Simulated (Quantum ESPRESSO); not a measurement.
Records of electronic-structure calculations.

**KF (Carobbiite): from the cell to the phonon bands**

Symmetry: Fm-3m, No. 225, cubic system. The conventional cell has a = 5.158 Å, b = 5.158 Å, c = 5.158 Å, α = 90.00°, β = 90.00°, γ = 90.00°. Nearest to K lie 6 F at 2.58 Å. Nearest to F lie 6 K at 2.58 Å. Farther neighbours and most contacts between anions are not listed.

```yaml
method: DFT LDA, scalar-relativistic, plane waves, PseudoDojo norm-conserving pseudopotentials
program: Quantum ESPRESSO 7.5
settings_of_one_run: cutoff 84 Ry, 8×8×8 k-mesh, fixed occupations, response threshold 1.00e-18, field response on, 4×4×4 q-mesh
notes: These are harmonic frequencies at zero temperature: anharmonic shifts and linewidths and thermal expansion are left out.
space_group_after_relaxation: Fm-3m
volume_per_atom: 17.2 Å³
gap_on_the_k_mesh: 6.40 eV
highest_optical_zone_centre_mode_no_lo_to_term: 211.0 cm⁻¹
highest_mode_moved_by_the_lo_to_term: 339.7 cm⁻¹
mean_high_frequency_dielectric_constant: 2.10
largest_born_charge_in_size_third_of_the_trace: 1.15 e
mean_static_dielectric_constant: 5.43
q_mesh: 4×4×4
lowest_mode_on_the_q_mesh_acoustic_ones_at_the_zone_centre_apart: 62.8 cm⁻¹
zero_point_energy_per_atom: 33.1 meV
heat_capacity_at_300_k: 23.3 J/(mol atoms K)
vibrational_entropy_at_300_k: 31.4 J/(mol atoms K)
imaginary_modes_on_the_q_mesh: none
```

KF (Carobbiite) is dynamically stable on the 4×4×4 mesh; its spectrum reaches 340 cm⁻¹. At the LDA level the optical modes of KF (Carobbiite) at the zone centre (no LO-TO term) lie at 211 cm⁻¹.

Wall times in the study that this comes from, which may hold more runs than are used here (LDA, KF, 2 atoms), on shared hosts:

| program | run | k-mesh | cutoff | q-mesh | hardware | runs | wall time |
| --- | --- | --- | --- | --- | --- | --- | --- |
| Quantum ESPRESSO's pw.x | SCF | 6×6×6 | 84 Ry | – | 4 MPI ranks of Arm Neoverse V2 | 1 | 3.2 s |
| Quantum ESPRESSO's pw.x | cell relaxation | 6×6×6 | 101 Ry | – | 4 MPI ranks of Arm Neoverse V2 | 1 | 23 s |
| Quantum ESPRESSO's pw.x | SCF | 8×8×8 | 84 Ry | – | 4 MPI ranks of Arm Neoverse V2 | 1 | 6.4 s |
| Quantum ESPRESSO's ph.x | phonons by linear response | 8×8×8 | 84 Ry | 4×4×4 | 4 MPI ranks of Arm Neoverse V2 | 1 | 40 min |
| Quantum ESPRESSO's q2r.x | real-space force constants | 8×8×8 | 84 Ry | 4×4×4 | 1 thread of Arm Neoverse V2 | 1 | 0.51 s |
| Quantum ESPRESSO's matdyn.x | phonon dispersion | 8×8×8 | 84 Ry | 4×4×4 | 1 thread of Arm Neoverse V2 | 3 | 0.5 to 0.52 s each |
| Quantum ESPRESSO's matdyn.x | phonon density of states | 8×8×8 | 84 Ry | 4×4×4 | 1 thread of Arm Neoverse V2 | 1 | 2.8 s |
| Quantum ESPRESSO's dynmat.x | zone-centre modes, IR and Raman | 8×8×8 | 84 Ry | – | 1 thread of Arm Neoverse V2 | 3 | 0.47 s each |
| Quantum ESPRESSO's dynmat.x | zone-centre modes, IR and Raman (altered settings) | 8×8×8 | 84 Ry | – | 1 thread of Arm Neoverse V2 | 1 | 0.47 s |

Each time is that of one step. Some steps read the files of earlier runs, which need not all be listed here.

[Host names and launcher messages were left out of these logs when they were recorded.]

[Logs are printed without paths, hosts, clocks, repeated set-up lines and the standing remarks that a program may print on its own settings, such as how far it seeks lower states.]

[Hosts, paths, dates, database ids (printed as entryN), source tags and the programs' standing remarks are cut or masked in the printed files.]
